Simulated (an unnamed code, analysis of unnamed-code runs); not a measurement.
# Does Cl_Te go to the (111) surface of K2Te?, part 2 of 3

How does the energy of Cl_Te change with depth under the (111) face of K2Te? Model: a cell of 36 host atoms with 1 Te taken out and 1 Cl put in, a symmetric slab with vacuum.

unnamed code; plane-wave PAW DFT, PBE and LDA; a slab with vacuum, neutral defects.

So far. Step 2 (The clean slab): On a dense mesh the slab's energy differs by under 1 meV an atom, so the sampling is kept; the layers are compared at one sampling, where most of this error should cancel, which was not tested. Step 3 (Does the supercell reconstruct?): Atoms end at most 0.01 Å from the small cell's positions, so the small cell's structure is at least a local minimum.

**4. The defect, layer by layer**

Level of this step: plane-wave PAW DFT, PBE, periodic cell with vacuum; relaxation of a neutral defect in a slab (unnamed code).

Each layer's defect is relaxed from random displacements. Layer 1 is shown in full.

Input file layer1_M1.relax/input.yaml:

```yaml
crystal:
  lattice:
    - [11.571628, 0.0, 0.0]
    - [5.785814, 10.021324, 0.0]
    - [0.0, 0.0, 25.0]
  atoms:
    - { symbol: K, position: [0.16602074, 0.16808026, 0.357613] }
    - { symbol: K, position: [-0.00030504, 0.0008824, 0.54847955] }
    - { symbol: K, position: [0.33337715, 0.3342548, 0.73623499] }
    - { symbol: K, position: [0.33283286, 0.3341794, 0.45150512] }
    - { symbol: K, position: [0.16645255, 0.16777051, 0.64251107] }
    - { symbol: K, position: [-0.000191, 0.00082375, 0.26416852] }
    - { symbol: Te, position: [-0.00064473, 0.00123528, 0.69206432] }
    - { symbol: Te, position: [0.33298301, 0.3343158, 0.30777201] }
    - { symbol: Te, position: [0.16609626, 0.16782151, 0.50004791] }
    - { symbol: K, position: [0.16624708, 0.66725979, 0.35772679] }
    - { symbol: K, position: [-0.00073663, 0.50114017, 0.54859206] }
    - { symbol: K, position: [0.3324931, 0.83470147, 0.73586947] }
    - { symbol: K, position: [0.33271005, 0.83431836, 0.45162595] }
    - { symbol: K, position: [0.16595641, 0.66753244, 0.64251026] }
    - { symbol: K, position: [-0.00048868, 0.50086453, 0.26378915] }
    - { symbol: Te, position: [-0.00022564, 0.50097788, 0.6923971] }
    - { symbol: Te, position: [0.33285133, 0.83433985, 0.30806666] }
    - { symbol: Te, position: [0.16613327, 0.66748022, 0.50011699] }
    - { symbol: K, position: [0.66644145, 0.16758008, 0.35758977] }
    - { symbol: K, position: [0.49941792, 0.00100842, 0.54854294] }
    - { symbol: K, position: [0.83293008, 0.33455032, 0.73603866] }
    - { symbol: K, position: [0.83262965, 0.33442644, 0.45163847] }
    - { symbol: K, position: [0.66609383, 0.16796052, 0.64233817] }
    - { symbol: K, position: [0.49984408, 0.00067234, 0.26428455] }
    - { symbol: Te, position: [0.49974435, 0.00095093, 0.69219106] }
    - { symbol: Te, position: [0.83282712, 0.33433876, 0.30780037] }
    - { symbol: Te, position: [0.66604765, 0.16778214, 0.49999599] }
    - { symbol: K, position: [0.66636167, 0.66733205, 0.35766406] }
    - { symbol: K, position: [0.4991849, 0.50113322, 0.54856608] }
    - { symbol: K, position: [0.83275824, 0.83479174, 0.73619238] }
    - { symbol: K, position: [0.83278437, 0.83445968, 0.45161425] }
    - { symbol: K, position: [0.66651382, 0.66739695, 0.64256012] }
    - { symbol: K, position: [0.49928082, 0.50131882, 0.26391361] }
    - { symbol: Cl, position: [0.49939484, 0.50115167, 0.69223493] }
    - { symbol: Te, position: [0.83310777, 0.83400657, 0.30801368] }
    - { symbol: Te, position: [0.66598563, 0.66772563, 0.50014181] }
basis:
  ecutwfc: 420
  xc_grid: 2
hamiltonian:
  xc: pbe
kpoints:
  mp_grid: { grid: [2, 2, 1] }
magnetization:
  spin_polarized: true
  initial_magnetization: 1
  spin_locking: { lock_magnetization: hard }
scf:
  occupations: { method: fermi_dirac, width: 0.01 }
  max_iter: 80
output:
  forces: true
relax:
  f_tol: 0.03
  max_steps: 90
  random_displacement: { amplitude: 0.05, seed: 4525 }
```

Command:

```sh
> dft run input.yaml --threads 4 --pin off --max-ram 18841MiB --backend cpu --events-out ev --progress --plain --runs-dir out
```

Numbers of over 12 decimals in the logs are rounded to 6 here.

The program printed:

```text
[...]
Crystal: 36 atoms, lattice volume = 2899.076 Å³
Basis set: ecut = 420 eV, 56585 PW (Γ), exchange–correlation on 160×160×360 points (8 copies of the dense FFT grid, shifted against one another)
Bands: 240, of which v1, the nominal top of the filled ones, is band 200 counted from 1 (199 counted from 0)
Symmetry: 1 space group operations
k-points: 4
[...]
Starting moments: Σ|m| = 1 μB on 36 of 36 sites
[...]
SCF iter   1: F=—  HF=-114811.984137 eV  |F-HF|=—  |Δ(HF+E_count)|=         —  Δρ=7.76e-3 (↑7.70e-3 ↓7.76e-3)  dr2=3.34e1  dr2_m=1.29e-2  M=1.000 μB ∫|m|=1.002 μB  β_m=0.30  ethr=3.10e-3  ⟨swp⟩=7.8  Hψ=8734  notcnv=0  defer=164
[...]
spin=Collinear: Resta preconditioning applied to the charge; magnetization (m = ρ↑ − ρ↓) channel mixes plain (no charge-response kernel on spin).
SCF iter   2: F=—  HF=-114804.144524 eV  |F-HF|=—  |Δ(HF+E_count)|=    7.84e0  Δρ=4.65e-3 (↑4.62e-3 ↓4.65e-3)  dr2=1.18e1  dr2_m=7.12e-3  M=1.000 μB ∫|m|=1.003 μB  β_m=0.51  ethr=3.10e-3  ⟨swp⟩=3.0  Hψ=2606  notcnv=0  defer=267
[...]
SCF iter  11: F=-114801.045490 eV  HF=-114801.045488 eV  |F-HF|=2.02e-6  |Δ(HF+E_count)|=   8.33e-6  Δρ=3.00e-6 (↑3.00e-6 ↓2.32e-6)  dr2=2.82e-6  dr2_m=1.97e-8  M=1.000 μB ∫|m|=1.012 μB  ethr=5.64e-9  ⟨swp⟩=4.5  Hψ=4134  notcnv=0
SCF 1 converged in 11 iterations: F = -114801.045490 eV  dr2 = 2.82e-6
[...]
relax step   1: F+E_penalty+E_count = -114801.04549019 eV  Δ(F+E_penalty+E_count) = +0.000e0 eV  max|allowed force component| = 2.958e-1 eV/Å  Δτ_max = 0.0000 Å  (11 SCF iters, dr2 threshold 2.25e-5 eV, accepted)
[... from here on, the SCF cycles and remarks between the steps are left out, and one step in 2 is shown ...]
relax step   2: F+E_penalty+E_count = -114801.16366908 eV  Δ(F+E_penalty+E_count) = -1.182e-1 eV  max|allowed force component| = 2.685e-1 eV/Å  Δτ_max = 0.1406 Å  (8 SCF iters, dr2 threshold 5.47e-6 eV, accepted)
relax step   4: F+E_penalty+E_count = -114801.26909378 eV  Δ(F+E_penalty+E_count) = -3.814e-2 eV  max|allowed force component| = 9.969e-2 eV/Å  Δτ_max = 0.1950 Å  (7 SCF iters, dr2 threshold 3.17e-5 eV, accepted)
relax step   6: F+E_penalty+E_count = -114801.28891626 eV  Δ(F+E_penalty+E_count) = -9.126e-3 eV  max|allowed force component| = 2.398e-2 eV/Å  Δτ_max = 0.0905 Å  (6 SCF iters, dr2 threshold 1.64e-6 eV, accepted)
relax step   8: F+E_penalty+E_count = -114801.29175799 eV  Δ(F+E_penalty+E_count) = -2.841e-3 eV  max|allowed force component| = 9.949e-3 eV/Å  Δτ_max = 0.0513 Å  (7 SCF iters, accepted)
relax step  10: F+E_penalty+E_count = -114801.29206814 eV  Δ(F+E_penalty+E_count) = -1.769e-5 eV  max|allowed force component| = 1.137e-3 eV/Å  Δτ_max = 0.0026 Å  (4 SCF iters, accepted)
relax step  12: F+E_penalty+E_count = -114801.29210476 eV  Δ(F+E_penalty+E_count) = -2.728e-5 eV  max|allowed force component| = 2.068e-3 eV/Å  Δτ_max = 0.0086 Å  (5 SCF iters, accepted)
relax step  13: F+E_penalty+E_count = -114801.29362751 eV  Δ(F+E_penalty+E_count) = -1.523e-3 eV  max|allowed force component| = 2.909e-2 eV/Å  Δτ_max = 0.1980 Å  (9 SCF iters, accepted)
SCF converged after 9 iterations
Stability checked in part: among states of this total moment the steps that led to this state did not find it unstable. No probe was made; neither looks for a lower state of another moment (fixed_total_moment; see scf.lower_state_search)
Magnetization: 1.0000 μB (200.0000 up, 199.0000 down)
Absolute magnetization: 1.0083 μB (∫|ρ↑−ρ↓|, with the PAW one-centre terms)
[...]
Per-site moments (μB) at R_I (Å): [(0.000252592, 1.469011), (0.00101563, 1.461005), (0.017438, 1.466130), [... 33 left out ...]
Free energy (F): -114801.293628 eV
[...]
Internal energy: -114801.293568 eV  (E = F + TS)
E sigma→0 (E₀):  -114801.293598 eV
Entropy (-TS):   -0.000060 eV (-0.002 meV/atom)
Fermi energy:    1.788062 (↑ 1.975207, ↓ 0.737035) eV
[...]
--- Forces (eV/Å), atoms counted from 1 ---
  atom   1  K     -0.00098069     0.00115261     0.01307123
  atom   2  K      0.00731995     0.00241097     0.00665097
  atom   3  K      0.00492872     0.00391450    -0.01125020
  atom   4  K     -0.01627003    -0.00775865     0.00168786
  atom   5  K      0.00147338    -0.00178982    -0.00709268
  atom   6  K     -0.00021703    -0.00050103    -0.00606499
  atom   7  Te    -0.02101526     0.00235097     0.01114874
  atom   8  Te    -0.00583882     0.00026282     0.01514387
  atom   9  Te     0.00751364    -0.00020331    -0.02234527
  atom  10  K     -0.01139584     0.00591477    -0.01052865
  atom  11  K     -0.00324353    -0.00451840     0.00518683
  atom  12  K      0.00420810    -0.00367034     0.00955277
  atom  13  K      0.00207606     0.01556592     0.00376212
  atom  14  K      0.01712401    -0.01463885    -0.00973738
[...]
atom  32  K     -0.00158498     0.00243973    -0.00889524
  atom  33  K     -0.00151279     0.00113484     0.00010175
  atom  34  Cl    -0.02909141    -0.01277178     0.02120334
  atom  35  Te     0.00674861    -0.00028067    -0.00023522
  atom  36  Te    -0.01895381    -0.00721411    -0.00090608
  max |Σ_I F_I| component: 9.23e-6 eV/Å
--- Relaxed structure (13 steps of the walk, 13 accepted, 0 SCFs on fresh bases) ---
  F+E_penalty+E_count = -114801.29362751 eV   max|allowed force component| = 2.909e-2 eV/Å
  atoms:
    - { symbol: K, position: [0.165775, 0.167062, 0.356106] }
    - { symbol: K, position: [-0.000418, 0.001403, 0.547975] }
    - { symbol: K, position: [0.334427, 0.337182, 0.740684] }
    - { symbol: K, position: [0.331494, 0.333087, 0.450558] }
    - { symbol: K, position: [0.165399, 0.169896, 0.641861] }
    - { symbol: K, position: [-0.001319, -0.000352, 0.263639] }
    - { symbol: Te, position: [0.000399, 0.003997, 0.692418] }
    - { symbol: Te, position: [0.332794, 0.333866, 0.307263] }
    - { symbol: Te, position: [0.165439, 0.167951, 0.499642] }
    - { symbol: K, position: [0.166955, 0.666365, 0.357493] }
    - { symbol: K, position: [-0.001785, 0.502017, 0.548773] }
    - { symbol: K, position: [0.321457, 0.860383, 0.750965] }
    - { symbol: K, position: [0.331537, 0.835522, 0.450908] }
    - { symbol: K, position: [0.169048, 0.669990, 0.643092] }
    - { symbol: K, position: [-0.001328, 0.500983, 0.263189] }
    - { symbol: Te, position: [0.000659, 0.501060, 0.691817] }
    - { symbol: Te, position: [0.333137, 0.832796, 0.307680] }
    - { symbol: Te, position: [0.164045, 0.668574, 0.500323] }
    - { symbol: K, position: [0.665165, 0.168104, 0.357187] }
    - { symbol: K, position: [0.499478, 0.000477, 0.548608] }
[...]
- { symbol: Te, position: [0.497350, 0.004080, 0.691892] }
    - { symbol: Te, position: [0.831588, 0.334265, 0.307397] }
    - { symbol: Te, position: [0.667094, 0.165217, 0.499718] }
[...]
- { symbol: K, position: [0.497756, 0.498631, 0.541049] }
    - { symbol: K, position: [0.831606, 0.835334, 0.739287] }
    - { symbol: K, position: [0.831875, 0.833366, 0.451433] }
    - { symbol: K, position: [0.659385, 0.663611, 0.645011] }
    - { symbol: K, position: [0.499209, 0.500365, 0.261915] }
    - { symbol: Cl, position: [0.496494, 0.488679, 0.664645] }
    - { symbol: Te, position: [0.832114, 0.833239, 0.308677] }
    - { symbol: Te, position: [0.665108, 0.666923, 0.501407] }
```

Wall time 18 min (4 threads of Arm Neoverse V2, shared host); peak memory 12 GiB; 70 min of CPU time.

The steps of the relaxation:

```csv
step,energy less that of the first step (eV),largest force component (eV/Å)
1,0.0000,0.2958
2,-0.1182,0.2685
3,-0.1855,0.2186
4,-0.2236,0.0997
5,-0.2343,0.0888
6,-0.2434,0.0240
7,-0.2434,0.0240
8,-0.2463,0.0099
9,-0.2466,0.0042
10,-0.2466,0.0011
11,-0.2466,0.0012
12,-0.2466,0.0021
13,-0.2481,0.0291
```

The atoms that moved most (Å, from the sites as typed, ahead of the random displacement, the mean shift of all atoms taken out):

```csv
atom,dx,dy,dz,length
Cl34,-0.100,-0.127,-0.684,0.703
K12,0.026,0.255,0.383,0.461
K21,0.119,-0.037,0.307,0.331
K29,-0.026,-0.027,-0.182,0.186
K32,-0.099,-0.040,0.067,0.126
K3,0.034,0.027,0.117,0.125
K30,-0.005,0.003,0.083,0.083
K14,0.055,0.023,0.020,0.063
```

Final coordinates:

```xyz
36
Lattice="11.5716 0.0000 0.0000 5.7858 10.0213 0.0000 0.0000 0.0000 25.0000" Properties=species:S:1:pos:R:3
K     2.8849    1.6742    8.9026
K     0.0033    0.0141   13.6994
K     5.8207    3.3790   18.5171
K     5.7631    3.3380   11.2640
K     2.8969    1.7026   16.0465
K    -0.0173   -0.0035    6.5910
Te    0.0277    0.0401   17.3105
Te    5.7827    3.3458    7.6816
Te    2.8861    1.6831   12.4911
K     5.7874    6.6779    8.9373
K     2.8839    5.0309   13.7193
K     8.6978    8.6222   18.7741
K     8.6706    8.3730   11.2727
K     5.8326    6.7142   16.0773
K     2.8832    5.0205    6.5797
Te    2.9067    5.0213   17.2954
Te    8.6733    8.3457    7.6920
Te    5.7665    6.7000   12.5081
K     8.6697    1.6846    8.9297
K     5.7825    0.0048   13.7152
K    11.6875    3.3175   18.7022
K    11.5749    3.3392   11.2675
K     8.7092    1.6984   16.0449
K     5.7830   -0.0043    6.5839
Te    5.7788    0.0409   17.2973
Te   11.5568    3.3498    7.6849
Te    8.6753    1.6557   12.4929
K    11.5483    6.6760    8.9472
K     8.6448    4.9969   13.5262
K    14.4561    8.3712   18.4822
K    14.4478    8.3514   11.2858
K    11.4697    6.6503   16.1253
K     8.6717    5.0143    6.5479
Cl    8.5727    4.8972   16.6161
Te   14.4499    8.3502    7.7169
Te   11.5551    6.6835   12.5352
```

Neighbours of Cl34 at the end:

```csv
atom,distance (Å)
K29,3.092
K23,3.252
K14,3.332
K32,3.422
K3,3.673
K21,4.068
K12,4.307
Te27,5.246
Te18,5.292
```

All relaxations:

```csv
layer,depth (Å),moment (μB),outcome,structures computed,largest displacement from the input (Å),time
1,1.10,1,converged,13,0.70,18 min
2,5.91,1,converged,7,0.31,10 min
```

The relaxation ends 6.9 meV an atom lower than the displaced start, with a largest force component of 0.029 eV/Å.

**5. Energies and states**

Single points on the relaxed structures give the energies, all at one sampling, and show where the defect's states lie.

Input file layer1_M1.point.pbe/input.yaml:

```yaml
crystal:
  lattice:
    - [11.571628, 0.0, 0.0]
    - [5.785814, 10.021324, 0.0]
    - [0.0, 0.0, 25.0]
  atoms:
    - { symbol: K, position: [0.165775, 0.16706199, 0.35610586] }
    - { symbol: K, position: [-0.00041807, 0.00140334, 0.54797545] }
    - { symbol: K, position: [0.33442724, 0.33718199, 0.74068359] }
[... 10 atom lines left out ...]
    - { symbol: K, position: [0.16904767, 0.66998964, 0.64309239] }
[... 6 atom lines left out ...]
    - { symbol: K, position: [0.8444968, 0.33103954, 0.74808765] }
[... 1 atom line left out ...]
    - { symbol: K, position: [0.66789096, 0.16948014, 0.64179749] }
[... 8 atom lines left out ...]
    - { symbol: K, position: [0.65938485, 0.66361075, 0.64501064] }
[... 1 atom line left out ...]
    - { symbol: Cl, position: [0.49649437, 0.48867939, 0.66464485] }
[... 1 atom line left out ...]
    - { symbol: Te, position: [0.66510849, 0.66692315, 0.50140707] }
basis:
  ecutwfc: 420
  xc_grid: 2
hamiltonian:
  xc: pbe
kpoints:
  mp_grid: { grid: [2, 2, 1] }
magnetization:
  spin_polarized: true
  initial_magnetization: 1
  spin_locking: { lock_magnetization: hard }
scf:
  occupations: { method: fermi_dirac, width: 0.01 }
  max_iter: 80
output:
  forces: true
  eigenvalues: true
  eigenstates: { localisation: true }
  populations: true
checkpoint:
  write: "../layer1_M1.point.pbe.run"
  compress: false
  write_wavefunctions: false
  write_every: 100000
```

The program printed:

```text
[...]
Crystal: 36 atoms, lattice volume = 2899.076 Å³
Basis set: ecut = 420 eV, 56585 PW (Γ), exchange–correlation on 160×160×360 points (8 copies of the dense FFT grid, shifted against one another)
Bands: 240, of which v1, the nominal top of the filled ones, is band 200 counted from 1 (199 counted from 0)
Symmetry: 1 space group operations
[...]
k-points: 4
[...]
Starting moments: Σ|m| = 1 μB on 36 of 36 sites
[...]
SCF iter   1: F=—  HF=-114812.358132 eV  |F-HF|=—  |Δ(HF+E_count)|=         —  Δρ=7.76e-3 (↑7.71e-3 ↓7.76e-3)  dr2=3.48e1  dr2_m=1.27e-2  M=1.000 μB ∫|m|=1.003 μB  β_m=0.30  ethr=3.10e-3  ⟨swp⟩=8.0  Hψ=8864  notcnv=0  defer=148
[...]
SCF iter  13: F=-114801.293628 eV  HF=-114801.293628 eV  |F-HF|=1.39e-8  |Δ(HF+E_count)|=   1.09e-7  Δρ=9.78e-8 (↑9.78e-8 ↓8.16e-8)  dr2=2.64e-9  dr2_m=5.40e-11  M=1.000 μB ∫|m|=1.008 μB  ethr=3.26e-12  ⟨swp⟩=6.9  Hψ=5331  notcnv=0
SCF 1 converged in 13 iterations: F = -114801.293628 eV  dr2 = 2.64e-9
[...]
SCF converged after 13 iterations
[...]
Magnetization: 1.0000 μB (200.0000 up, 199.0000 down)
Absolute magnetization: 1.0083 μB (∫|ρ↑−ρ↓|, with the PAW one-centre terms)
[...]
Per-site moments (μB) at R_I (Å): [(0.000252622, 1.469011), (0.00101562, 1.461005), (0.017438, 1.466130), [... 33 left out ...]
Free energy (F): -114801.293628 eV
[...]
Internal energy: -114801.293568 eV  (E = F + TS)
E sigma→0 (E₀):  -114801.293598 eV
Entropy (-TS):   -0.000060 eV (-0.002 meV/atom)
Fermi energy:    1.788059 (↑ 1.975216, ↓ 0.737029) eV
[...]
--- Forces (eV/Å), atoms counted from 1 ---
  atom   1  K     -0.00098050     0.00115243     0.01307634
  atom   2  K      0.00731882     0.00241152     0.00664990
  atom   3  K      0.00493081     0.00391490    -0.01125187
  [... 8 atoms left out ...]
  atom  12  K      0.00421169    -0.00366668     0.00956182
  [... 1 atom left out ...]
  atom  14  K      0.01712053    -0.01464104    -0.00973276
  [... 1 atom left out ...]
  atom  16  Te    -0.00275336     0.01852125     0.00947694
  [... 4 atoms left out ...]
  atom  21  K      0.01222736    -0.00152479    -0.00459484
  [... 1 atom left out ...]
  atom  23  K     -0.00934574     0.00869291    -0.00378278
  [... 1 atom left out ...]
  atom  25  Te     0.02434754     0.00171150     0.00010844
  [... 3 atoms left out ...]
  atom  29  K      0.00755434     0.00205623    -0.01031547
  [... 2 atoms left out ...]
  atom  32  K     -0.00157831     0.00244175    -0.00889662
  [... 1 atom left out ...]
  atom  34  Cl    -0.02911505    -0.01280813     0.02121793
  [... 2 atoms left out ...]
  max |Σ_I F_I| component: 4.33e-5 eV/Å
--- Band table (eV; the first three rows and the last of 8) ---
[...]
[... further k-points left out ...]
--- Löwdin populations: 36 sites ---
  site symbol       q [e]    m [muB]
     0      K      8.3646     0.0007
     1      K      8.3651     0.0041
     2      K      8.4135     0.1681
  [... 8 atoms left out ...]
    11      K      8.4782     0.2399
  [... 1 atom left out ...]
    13      K      8.3381     0.0121
  [... 1 atom left out ...]
    15     Te     17.1998     0.0287
  [... 4 atoms left out ...]
    20      K      8.4648     0.2254
  [... 1 atom left out ...]
    22      K      8.3363     0.0096
  [... 1 atom left out ...]
    24     Te     17.2000     0.0292
  [... 3 atoms left out ...]
    28      K      8.3354     0.0061
  [... 2 atoms left out ...]
    31      K      8.3436     0.0197
  [... 1 atom left out ...]
    33     Cl      7.7324     0.0132
  [... 2 atoms left out ...]
  spilling = 0.003895 (of n_electrons = 399.000000)
```

The job ended after 3.7 min (4 threads; peak memory 13 GiB; 14 min of CPU time).

Reading the cycles: dr2 is the Hartree energy of the density residual (eV), the measure of convergence; HF is the Harris–Foulkes estimate of the energy, which meets the free energy F at convergence.

[end of part 2 of 3]

[Logs are printed without paths, hosts, clocks, repeated set-up lines and the standing remarks that a program may print on its own settings, such as how far it seeks lower states.]

[Hosts, paths, dates, database ids (printed as entryN), source tags and the programs' standing remarks are cut or masked in the printed files.]

[Maps of the electrostatic potential energy from the unnamed code leave out the sawtooth potential of an applied field or a dipole correction, so their vacuum need not be flat.]
